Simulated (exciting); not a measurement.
Two BSE runs for the F K edge of LiAsF6, space group R-3. Run A: exciting, all-electron LAPW+lo, LDA, exchange and screened direct term (singlet BSE), 3×3×3 shifted k points, 31 conduction bands, |G+q| up to 3 bohr⁻¹, full RPA screening with nempty = 60, Lorentzian half width 0.45 eV. Run B has a fault in its input.

Energy from the Kohn–Sham onset, core level to the lowest empty state found on the meshes used; one zero for both, scaled to A's maximum:

```
E (eV)     A     B
  -9.0  0.01  0.01
  -8.5  0.02  0.01
  -8.0  0.02  0.01
  -7.5  0.02  0.01
  -7.0  0.03  0.01
  -6.5  0.04  0.01
  -6.0  0.07  0.02
  -5.5  0.12  0.02
  -5.0  0.27  0.03
  -4.5  0.75  0.05
  -4.0  0.79  0.08
  -3.5  0.29  0.18
  -3.0  0.13  0.49
  -2.5  0.08  0.54
  -2.0  0.06  0.21
  -1.5  0.07  0.11
  -1.0  0.09  0.09
  -0.5  0.08  0.08
   0.0  0.08  0.06
   0.5  0.11  0.06
   1.0  0.18  0.08
   1.5  0.42  0.11
   2.0  0.90  0.22
   2.5  0.64  0.54
   3.0  0.49  0.69
   3.5  0.35  0.56
   4.0  0.39  0.44
   4.5  0.39  0.38
   5.0  0.38  0.39
   5.5  0.41  0.41
   6.0  0.50  0.44
   6.5  0.57  0.49
   7.0  0.50  0.58
   7.5  0.43  0.52
   8.0  0.41  0.50
   8.5  0.39  0.48
   9.0  0.34  0.53
   9.5  0.27  0.52
  10.0  0.19  0.37
  10.5  0.15  0.26
  11.0  0.14  0.22
  11.5  0.11  0.18
  12.0  0.09  0.15
  12.5  0.09  0.13
  13.0  0.09  0.12
  13.5  0.09  0.12
  14.0  0.10  0.13
  14.5  0.12  0.15
  15.0  0.13  0.17
  15.5  0.14  0.18
  16.0  0.12  0.16
  16.5  0.10  0.13
  17.0  0.08  0.11
  17.5  0.07  0.09
  18.0  0.07  0.09
  18.5  0.08  0.10
  19.0  0.08  0.10
  19.5  0.08  0.10
  20.0  0.08  0.10
  20.5  0.08  0.10
  21.0  0.09  0.11
  21.5  0.09  0.11
  22.0  0.08  0.11
```

Q: What most likely went wrong in run B?

The cutoff of the kernels is far too low (cutoff of the kernels (bohr⁻¹) from 3 to 0.6). The spectrum differs from run A by 65 % r.m.s. Moving the earlier curve by +1.3 eV leaves 32 %. The highest maximum lies at 2.8 eV (0.74), against -4.3 eV (1.00). The first bright state moves from -4.24 to -2.72 eV. The kernels miss the short-range part of the Coulomb interaction, its components above their cutoff. Other settings could leave a like mark; this is the change that was made.

Wall times in the study that this comes from, which may hold more runs than are used here (exciting, LDA, LAPW, LiAsF6, 8 atoms, k-mesh 3×3×3), all on 4 MPI ranks of Intel Xeon at 2.50GHz (Skylake/Cascade Lake), shared host:

| run | empty bands | runs | wall time |
| --- | --- | --- | --- |
| SCF | – | 2 | 2.9 to 3.3 min each |
| core-level BSE | 31 | 1 | 25 min |
| core-level BSE (altered settings) | 31 | 1 | 4 min |

Each time is that of one step. Some steps read the files of earlier runs, which need not all be listed here.

[Banner, clock and machine lines of the logs are left out without a mark of their own.]

[Logs are printed without paths, hosts, clocks, repeated set-up lines and the standing remarks that a program may print on its own settings, such as how far it seeks lower states.]

[Hosts, paths, dates, database ids (printed as entryN), source tags and the programs' standing remarks are cut or masked in the printed files.]
